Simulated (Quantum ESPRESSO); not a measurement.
# How volume moves the moments of BaMn2Sb2

Wanted: the trend of the moments of BaMn2Sb2 with volume.

Method: PBE; plane waves with GBRV 1.5 PBE potentials, no spin-orbit coupling, in Quantum ESPRESSO 7.5.

## (1) The structure

The structure is tetragonal, space group I4/mmm (No. 139). Conventional cell: a = 4.530 Å, b = 4.530 Å, c = 12.944 Å, α = 90.00°, β = 90.00°, γ = 90.00°. Nearest to Ba lie 8 Sb at 3.66 Å and 8 Mn at 3.95 Å. Nearest to Mn lie 4 Sb at 2.70 Å and 4 Mn at 3.20 Å and 4 Ba at 3.95 Å. Nearest to Sb lie 4 Mn at 2.70 Å and 1 Sb at 3.53 Å and 4 Ba at 3.66 Å. Farther neighbours are not listed.

The cell comes from Materials Project 2023-11-01, a database of computed structures, and need not be the stable phase.

## (2) Volume 0.92, ferro ++

All lengths scale alike; the factor is that of the volume. Atoms keep their fractional places. Seeded atoms are those given a starting moment.

File pw.in:

```
&CONTROL
  calculation = 'scf'
  prefix = 'pwscf'
  outdir = './tmp'
  pseudo_dir = './pseudo'
  disk_io = 'nowf'
  tprnfor = .true.
  tstress = .true.
/
&SYSTEM
  ibrav = 0
  nat = 5
  ntyp = 3
  ecutwfc = 40
  ecutrho = 280
  nbnd = 49
  occupations = 'smearing'
  smearing = 'fd'
  degauss = 0.00367493
  nspin = 2
  starting_magnetization(1) = 0
  starting_magnetization(2) = 0.2333
  starting_magnetization(3) = 0
/
&ELECTRONS
  conv_thr = 1d-08
  electron_maxstep = 150
  mixing_beta = 0.3
/
ATOMIC_SPECIES
Ba    137.3270 ba_pbe_v1.uspp.F.UPF
Mn     54.9380 mn_pbe_v1.5.uspp.F.UPF
Sb    121.7600 sb_pbe_v1.4.uspp.F.UPF
CELL_PARAMETERS bohr
  -4.1631847557    4.1631847557   11.8948986573
   4.1631847557   -4.1631847557   11.8948986573
   4.1631847557    4.1631847557  -11.8948986573
ATOMIC_POSITIONS crystal
Ba      0.0000000000    0.0000000000    0.0000000000
Mn      0.7500000000    0.2500000000    0.5000000000
Mn      0.2500000000    0.7500000000    0.5000000000
Sb      0.6362330000    0.6362330000    0.0000000000
Sb      0.3637670000    0.3637670000    0.0000000000
K_POINTS automatic
8 8 8 0 0 0
```

Command:

```console
$ OMP_NUM_THREADS=1 mpirun -n 8 pw.x -nk 8 -in pw.in > pw.out
```

What it wrote:

```text
Program PWSCF v.7.5 starts

     Message from routine setup:
     using ibrav=0 with symmetry is DISCOURAGED, use correct ibrav instead

     K-points division:     npool     =       8
     Subspace diagonalization in iterative solution of the eigenvalue problem:

     bravais-lattice index     =            0
     lattice parameter (alat)  =      13.2723  a.u.
     unit-cell volume          =     824.6546 (a.u.)^3
     number of atoms/cell      =            5
     number of atomic types    =            3
     number of electrons       =        70.00
     number of Kohn-Sham states=           49
     kinetic-energy cutoff     =      40.0000  Ry
     charge density cutoff     =     280.0000  Ry
     scf convergence threshold =      1.0E-08
     mixing beta               =       0.3000
     number of iterations used =            8  plain     mixing
     Exchange-correlation=  SLA  PW   PBX  PBC
                           (   1   4   3   4   0   0   0)

     celldm(1)=  13.272258  celldm(2)=   0.000000  celldm(3)=   0.000000
     celldm(4)=   0.000000  celldm(5)=   0.000000  celldm(6)=   0.000000

     crystal axes: (cart. coord. in units of alat)
               a(1) = (  -0.313676   0.313676   0.896223 )
               a(2) = (   0.313676  -0.313676   0.896223 )
               a(3) = (   0.313676   0.313676  -0.896223 )

     reciprocal axes: (cart. coord. in units 2 pi/alat)
               b(1) = ( -0.000000  1.594003  0.557897 )
               b(2) = (  1.594003 -0.000000  0.557897 )
               b(3) = (  1.594003  1.594003  0.000000 )

     PseudoPot. # 1 for Ba read from file:
     ba_pbe_v1.uspp.F.UPF
     Pseudo is Ultrasoft + core correction, Zval = 10.0

     PseudoPot. # 2 for Mn read from file:
     mn_pbe_v1.5.uspp.F.UPF
     Pseudo is Ultrasoft + core correction, Zval = 15.0

     PseudoPot. # 3 for Sb read from file:
     sb_pbe_v1.4.uspp.F.UPF
     Pseudo is Ultrasoft + core correction, Zval = 15.0

     atomic species   valence    mass     pseudopotential
     Ba               10.00   137.32700     Ba( 1.00)
     Mn               15.00    54.93800     Mn( 1.00)
     Sb               15.00   121.76000     Sb( 1.00)

     Starting magnetic structure
     atomic species   magnetization
     Ba              0.000
     Mn              0.233
     Sb              0.000

     16 Sym. Ops., with inversion, found

   Cartesian axes

     site n.     atom                  positions (alat units)
         1        Ba     tau(   1) = (   0.0000000   0.0000000   0.0000000  )
         2        Mn     tau(   2) = (   0.0000000   0.3136757   0.4481113  )
         3        Mn     tau(   3) = (   0.3136757   0.0000000   0.4481113  )
         4        Sb     tau(   4) = (  -0.0000000   0.0000000   1.1404129  )
         5        Sb     tau(   5) = (   0.0000000   0.0000000   0.6520325  )

     number of k points=    59  Fermi-Dirac smearing, width (Ry)=  0.0037
                       cart. coord. in units 2pi/alat
        k(    1) = (   0.0000000   0.0000000   0.0000000), wk =   0.0019531
        k(    2) = (   0.1992504   0.1992504   0.0000000), wk =   0.0078125
        k(    3) = (   0.3985007   0.3985007   0.0000000), wk =   0.0078125
        k(    4) = (   0.5977511   0.5977511   0.0000000), wk =   0.0078125
        k(    5) = (  -0.7970015  -0.7970015   0.0000000), wk =   0.0039062
        [... 54 further k-points ...]

     Dense  grid:    65351 G-vectors     FFT dimensions: (  72,  72,  72)

     Smooth grid:    28195 G-vectors     FFT dimensions: (  54,  54,  54)

     Check: negative core charge=   -0.000023
     Generating pointlists ...
     new r_m :   0.2089 (alat units)  2.7723 (a.u.) for type    1
     new r_m :   0.1543 (alat units)  2.0483 (a.u.) for type    2
     new r_m :   0.1543 (alat units)  2.0483 (a.u.) for type    3

     Initial potential from superposition of free atoms

     starting charge      66.9848, renormalised to      70.0000

     negative rho (up, down):  4.995E-02 4.997E-02
     Starting wfcs are   57 randomized atomic wfcs

     Self-consistent Calculation

     iteration #  1     ecut=    40.00 Ry     beta= 0.30
     Davidson diagonalization with overlap
     ethr =  1.00E-02,  avg # of iterations =  4.7

     negative rho (up, down):  4.457E-02 4.472E-02

     total energy              =    -857.35326860 Ry
     estimated scf accuracy    <      15.56863843 Ry

     total magnetization       =     3.51 Bohr mag/cell
     absolute magnetization    =     3.78 Bohr mag/cell

     iteration #  2     ecut=    40.00 Ry     beta= 0.30
     Davidson diagonalization with overlap
     ethr =  1.00E-02,  avg # of iterations =  3.3

     negative rho (up, down):  4.400E-02 4.412E-02

     total energy              =    -859.78898958 Ry
     estimated scf accuracy    <      41.59195384 Ry

     total magnetization       =     0.53 Bohr mag/cell
     absolute magnetization    =     0.56 Bohr mag/cell

     [... further iterations left out ...]

     iteration # 14     ecut=    40.00 Ry     beta= 0.30
     Davidson diagonalization with overlap
     ethr =  1.47E-10,  avg # of iterations =  2.2

     negative rho (up, down):  4.279E-02 4.345E-02

     total energy              =    -862.70181559 Ry
     estimated scf accuracy    <       0.00000003 Ry

     total magnetization       =     6.99 Bohr mag/cell
     absolute magnetization    =     7.52 Bohr mag/cell

     iteration # 15     ecut=    40.00 Ry     beta= 0.30
     Davidson diagonalization with overlap
     ethr =  4.42E-11,  avg # of iterations =  2.9

     negative rho (up, down):  4.279E-02 4.345E-02

     Magnetic moment per site  (integrated on atomic sphere of radius R)
     atom   1 (R=0.209)  charge=  8.1492  magn=  0.0343
     atom   2 (R=0.154)  charge= 13.4636  magn=  3.3325
     atom   3 (R=0.154)  charge= 13.4636  magn=  3.3325
     atom   4 (R=0.154)  charge= 12.1227  magn= -0.0603
     atom   5 (R=0.154)  charge= 12.1227  magn= -0.0603

     End of self-consistent calculation

     Number of k-points >= 100: set verbosity='high' to print the bands.

     the Fermi energy is    11.9147 ev

!    total energy              =    -862.70181565 Ry
     estimated scf accuracy    <          6.7E-09 Ry
     smearing contrib. (-TS)   =      -0.00254070 Ry
     internal energy E=F+TS    =    -862.69927495 Ry

     The total energy is F=E-TS. E is the sum of the following terms:
     one-electron contribution =    -507.66104930 Ry
     hartree contribution      =     287.83730017 Ry
     xc contribution           =    -169.46211839 Ry
     ewald contribution        =    -473.41340743 Ry

     total magnetization       =     6.99 Bohr mag/cell
     absolute magnetization    =     7.52 Bohr mag/cell

     convergence has been achieved in  15 iterations

     negative rho (up, down):  4.279E-02 4.345E-02

     Forces acting on atoms (cartesian axes, Ry/au):

     atom    1 type  1   force =     0.00000000    0.00000000   -0.00000000
     atom    2 type  2   force =    -0.00000000   -0.00000000   -0.00000000
     atom    3 type  2   force =    -0.00000000   -0.00000000    0.00000000
     atom    4 type  3   force =    -0.00000000   -0.00000000   -0.01341447
     atom    5 type  3   force =     0.00000000    0.00000000    0.01341447

     Total force =     0.018971     Total SCF correction =     0.000050

     Computing stress (Cartesian axis) and pressure

     negative rho (up, down):  4.279E-02 4.345E-02
          total   stress  (Ry/bohr**3)                   (kbar)     P=       44.49
   0.00031578  -0.00000000   0.00000000           46.45       -0.00        0.00
   0.00000000   0.00031578   0.00000000            0.00       46.45        0.00
   0.00000000   0.00000000   0.00027575            0.00        0.00       40.56

=------------------------------------------------------------------------------=
   JOB DONE.
=------------------------------------------------------------------------------=
```

It took 3.1 min on 8 MPI ranks of Arm Neoverse V1, shared host; peak memory 1.8 GiB; 24 min of CPU time.

Spin moment in the atom's sphere by atom:

```
atom  spin moment in the atom's sphere (μB)
 Ba1                                   0.03
 Mn2                                   3.33
 Mn3                                   3.33
 Sb4                                  -0.06
 Sb5                                  -0.06
```

Numbers from this step:

- smearing term TS: 0.03457 eV
- pressure: 4.449 GPa
- magnetization: 6.993 μB
- absolute magnetization: 7.52 μB
- final state: ferromagnetic

## (3) Volume 0.92, antiferro +-

pw.in, as its differences from that of step 2:

```diff
@@ -12,6 +12,6 @@
   nat = 5
-  ntyp = 3
+  ntyp = 4
   ecutwfc = 40
   ecutrho = 280
-  nbnd = 49
+  nbnd = 45
   occupations = 'smearing'
@@ -22,3 +22,4 @@
   starting_magnetization(2) = 0.2333
-  starting_magnetization(3) = 0
+  starting_magnetization(3) = -0.2333
+  starting_magnetization(4) = 0
 /
@@ -31,3 +32,4 @@
 Ba    137.3270 ba_pbe_v1.uspp.F.UPF
-Mn     54.9380 mn_pbe_v1.5.uspp.F.UPF
+Mn1    54.9380 mn_pbe_v1.5.uspp.F.UPF
+Mn2    54.9380 mn_pbe_v1.5.uspp.F.UPF
 Sb    121.7600 sb_pbe_v1.4.uspp.F.UPF
@@ -39,4 +41,4 @@
 Ba      0.0000000000    0.0000000000    0.0000000000
-Mn      0.7500000000    0.2500000000    0.5000000000
-Mn      0.2500000000    0.7500000000    0.5000000000
+Mn1     0.7500000000    0.2500000000    0.5000000000
+Mn2     0.2500000000    0.7500000000    0.5000000000
 Sb      0.6362330000    0.6362330000    0.0000000000
```

What it wrote:

```text
     [... lines left out ...]
Program PWSCF v.7.5 starts
     [... lines left out ...]
     number of atoms/cell      =            5
     [... lines left out ...]
     number of electrons       =        70.00
     number of Kohn-Sham states=           45
     kinetic-energy cutoff     =      40.0000  Ry
     charge density cutoff     =     280.0000  Ry
     scf convergence threshold =      1.0E-08
     [... lines left out ...]
      8 Sym. Ops. (no inversion) found
     [... lines left out ...]
     number of k points=    59  Fermi-Dirac smearing, width (Ry)=  0.0037
     [... lines left out ...]
     iteration # 16     ecut=    40.00 Ry     beta= 0.30
     [... lines left out ...]
     Magnetic moment per site  (integrated on atomic sphere of radius R)
     atom   1 (R=0.209)  charge=  8.1323  magn= -0.0000
     atom   2 (R=0.154)  charge= 13.4513  magn=  3.4546
     atom   3 (R=0.154)  charge= 13.4513  magn= -3.4546
     atom   4 (R=0.154)  charge= 12.1424  magn= -0.0000
     atom   5 (R=0.154)  charge= 12.1424  magn= -0.0000
     [... lines left out ...]
     the Fermi energy is    11.9847 ev
!    total energy              =    -862.73553843 Ry
     estimated scf accuracy    <          7.2E-09 Ry
     smearing contrib. (-TS)   =      -0.00040278 Ry
     [... lines left out ...]
     total magnetization       =     0.00 Bohr mag/cell
     absolute magnetization    =     7.83 Bohr mag/cell
     convergence has been achieved in  16 iterations
     [... lines left out ...]
     Total force =     0.018557     Total SCF correction =     0.000160
     [... lines left out ...]
          total   stress  (Ry/bohr**3)                   (kbar)     P=       50.40
     [... lines left out ...]
```

The job ended after 3 min (8 MPI ranks; peak memory 1.8 GiB; 24 min of CPU time).

Spin moment in the atom's sphere by atom:

```
atom  spin moment in the atom's sphere (μB)
 Ba1                                   0.00
 Mn2                                   3.45
 Mn3                                  -3.45
 Sb4                                   0.00
 Sb5                                   0.00
```

This step gave:

- smearing term TS: 0.005480 eV
- pressure: 5.040 GPa
- magnetization: 0 μB
- absolute magnetization: 7.829 μB
- final state: antiferromagnetic

## (4) Volume 0.92, no spin polarisation

File pw.in:

```
&CONTROL
  calculation = 'scf'
  prefix = 'pwscf'
  outdir = './tmp'
  pseudo_dir = './pseudo'
  disk_io = 'nowf'
  tprnfor = .true.
  tstress = .true.
/
&SYSTEM
  ibrav = 0
  nat = 5
  ntyp = 3
  ecutwfc = 40
  ecutrho = 280
  nbnd = 45
  occupations = 'smearing'
  smearing = 'fd'
  degauss = 0.00367493
/
&ELECTRONS
  conv_thr = 1d-08
  electron_maxstep = 150
  mixing_beta = 0.3
/
ATOMIC_SPECIES
Ba    137.3270 ba_pbe_v1.uspp.F.UPF
Mn     54.9380 mn_pbe_v1.5.uspp.F.UPF
Sb    121.7600 sb_pbe_v1.4.uspp.F.UPF
CELL_PARAMETERS bohr
  -4.1631847557    4.1631847557   11.8948986573
   4.1631847557   -4.1631847557   11.8948986573
   4.1631847557    4.1631847557  -11.8948986573
ATOMIC_POSITIONS crystal
Ba      0.0000000000    0.0000000000    0.0000000000
Mn      0.7500000000    0.2500000000    0.5000000000
Mn      0.2500000000    0.7500000000    0.5000000000
Sb      0.6362330000    0.6362330000    0.0000000000
Sb      0.3637670000    0.3637670000    0.0000000000
K_POINTS automatic
8 8 8 0 0 0
```

What it wrote:

```text
     [... lines left out ...]
Program PWSCF v.7.5 starts
     [... lines left out ...]
     number of atoms/cell      =            5
     [... lines left out ...]
     number of electrons       =        70.00
     number of Kohn-Sham states=           45
     kinetic-energy cutoff     =      40.0000  Ry
     charge density cutoff     =     280.0000  Ry
     scf convergence threshold =      1.0E-08
     [... lines left out ...]
     16 Sym. Ops., with inversion, found
     [... lines left out ...]
     number of k points=    59  Fermi-Dirac smearing, width (Ry)=  0.0037
     [... lines left out ...]
     iteration # 14     ecut=    40.00 Ry     beta= 0.30
     [... lines left out ...]
     the Fermi energy is    11.5986 ev
!    total energy              =    -862.59838804 Ry
     estimated scf accuracy    <          7.8E-09 Ry
     smearing contrib. (-TS)   =      -0.00695211 Ry
     [... lines left out ...]
     convergence has been achieved in  14 iterations
     [... lines left out ...]
     Total force =     0.069968     Total SCF correction =     0.000044
     [... lines left out ...]
          total   stress  (Ry/bohr**3)                   (kbar)     P=      -41.94
     [... lines left out ...]
```

The job ended after 83 s (8 MPI ranks; peak memory 1.2 GiB; 11 min of CPU time).

Numbers from this step:

```yaml
smearing_term_ts: 0.09459 eV
pressure: -4.194 GPa
final_state: non-magnetic (no spin polarisation)
```

## (5) Volume 1.08, ferro ++

pw.in, as its differences from that of step 4:

```diff
@@ -15,3 +15,3 @@
   ecutrho = 280
-  nbnd = 45
+  nbnd = 49
   occupations = 'smearing'
@@ -19,2 +19,6 @@
   degauss = 0.00367493
+  nspin = 2
+  starting_magnetization(1) = 0
+  starting_magnetization(2) = 0.2333
+  starting_magnetization(3) = 0
 /
@@ -30,5 +34,5 @@
 CELL_PARAMETERS bohr
-  -4.1631847557    4.1631847557   11.8948986573
-   4.1631847557   -4.1631847557   11.8948986573
-   4.1631847557    4.1631847557  -11.8948986573
+  -4.3917505128    4.3917505128   12.5479483481
+   4.3917505128   -4.3917505128   12.5479483481
+   4.3917505128    4.3917505128  -12.5479483481
 ATOMIC_POSITIONS crystal
```

What it wrote:

```text
     [... lines left out ...]
Program PWSCF v.7.5 starts
     [... lines left out ...]
     number of atoms/cell      =            5
     [... lines left out ...]
     number of electrons       =        70.00
     number of Kohn-Sham states=           49
     kinetic-energy cutoff     =      40.0000  Ry
     charge density cutoff     =     280.0000  Ry
     scf convergence threshold =      1.0E-08
     [... lines left out ...]
     16 Sym. Ops., with inversion, found
     [... lines left out ...]
     number of k points=    59  Fermi-Dirac smearing, width (Ry)=  0.0037
     [... lines left out ...]
     iteration # 16     ecut=    40.00 Ry     beta= 0.30
     [... lines left out ...]
     Magnetic moment per site  (integrated on atomic sphere of radius R)
     atom   1 (R=0.209)  charge=  8.2317  magn=  0.0593
     atom   2 (R=0.154)  charge= 13.5481  magn=  3.8436
     atom   3 (R=0.154)  charge= 13.5481  magn=  3.8436
     atom   4 (R=0.154)  charge= 12.4464  magn= -0.0474
     atom   5 (R=0.154)  charge= 12.4464  magn= -0.0474
     [... lines left out ...]
     the Fermi energy is     9.8817 ev
!    total energy              =    -862.70821297 Ry
     estimated scf accuracy    <          6.3E-10 Ry
     smearing contrib. (-TS)   =      -0.00264818 Ry
     [... lines left out ...]
     total magnetization       =     8.23 Bohr mag/cell
     absolute magnetization    =     8.61 Bohr mag/cell
     convergence has been achieved in  16 iterations
     [... lines left out ...]
     Total force =     0.007663     Total SCF correction =     0.000054
     [... lines left out ...]
          total   stress  (Ry/bohr**3)                   (kbar)     P=      -23.91
     [... lines left out ...]
```

The job ended after 3.5 min (8 MPI ranks; peak memory 1.9 GiB; 28 min of CPU time).

Read from the output:

* smearing term TS: 0.03603 eV
* pressure: -2.391 GPa
* magnetization: 8.228 μB
* absolute magnetization: 8.61 μB
* final state: ferromagnetic
* largest moment: 3.844 μB

## (6) All points

The runs not shown differ from these in the moved quantity alone.

Final states:

```
volume       ferro ++       antiferro +-  no spin polarisation
  0.92  ferromagnetic  antiferromagnetic          non-magnetic
  0.96  ferromagnetic  antiferromagnetic          non-magnetic
     1  ferromagnetic  antiferromagnetic          non-magnetic
  1.04  ferromagnetic  antiferromagnetic          non-magnetic
  1.08  ferromagnetic  antiferromagnetic          non-magnetic
```

Table of largest site moment by volume:

```
volume (factor)  ferro ++ (μB)  antiferro +- (μB)
         0.9200           3.33               3.45
         0.9600           3.49               3.58
         1.0000           3.63               3.69
         1.0400           3.75               3.79
         1.0800           3.84               3.88
```

Table of energy less that of the parallel start by volume; values in meV a seeded atom:

```
volume (factor)  antiferro +-  no spin polarisation
         0.9200          -229                   704
         0.9600          -237                   848
         1.0000          -239                   993
         1.0400          -238                  1137
         1.0800          -234                  1277
```

Energy over the lowest against volume; values in meV an atom:

```
volume (factor)  ferro ++  antiferro +-  no spin polarisation
         0.9200       126          34.7                   408
         0.9600       105          9.75                   444
         1.0000      95.7             0                   493
         1.0400      97.7          2.59                   552
         1.0800       109          15.3                   620
```

## (7) Summary of results

| Property | Result |
| --- | --- |
| moment, parallel start | 3.33 to 3.84 μB |
| states met from these starts | antiferromagnetic and ferromagnetic |

What this shows: The moment of the parallel start goes from 3.33 μB at 0.92 to 3.84 μB at 1.08. The net moment of the cell goes from 6.99 to 8.23 μB. The radius of the spheres follows the nearest distance, so part of the change of the site moments is the spheres'. The largest moment of the start antiferro +- lies between 3.45 and 3.88 μB. The start antiferro +- lies under the parallel one at every finished point, by 229 to 239 meV a seeded atom.

[Logs and program files are shortened in this print: banners, set-up blocks, solver, clock and traceback lines can be left out without a mark of their own.]

[Logs are printed without paths, hosts, clocks, repeated set-up lines and the standing remarks that a program may print on its own settings, such as how far it seeks lower states.]

[Hosts, paths, dates, database ids (printed as entryN), source tags and the programs' standing remarks are cut or masked in the printed files.]

[Where a cell is said to come from a database of computed structures, the database is the Materials Project.]
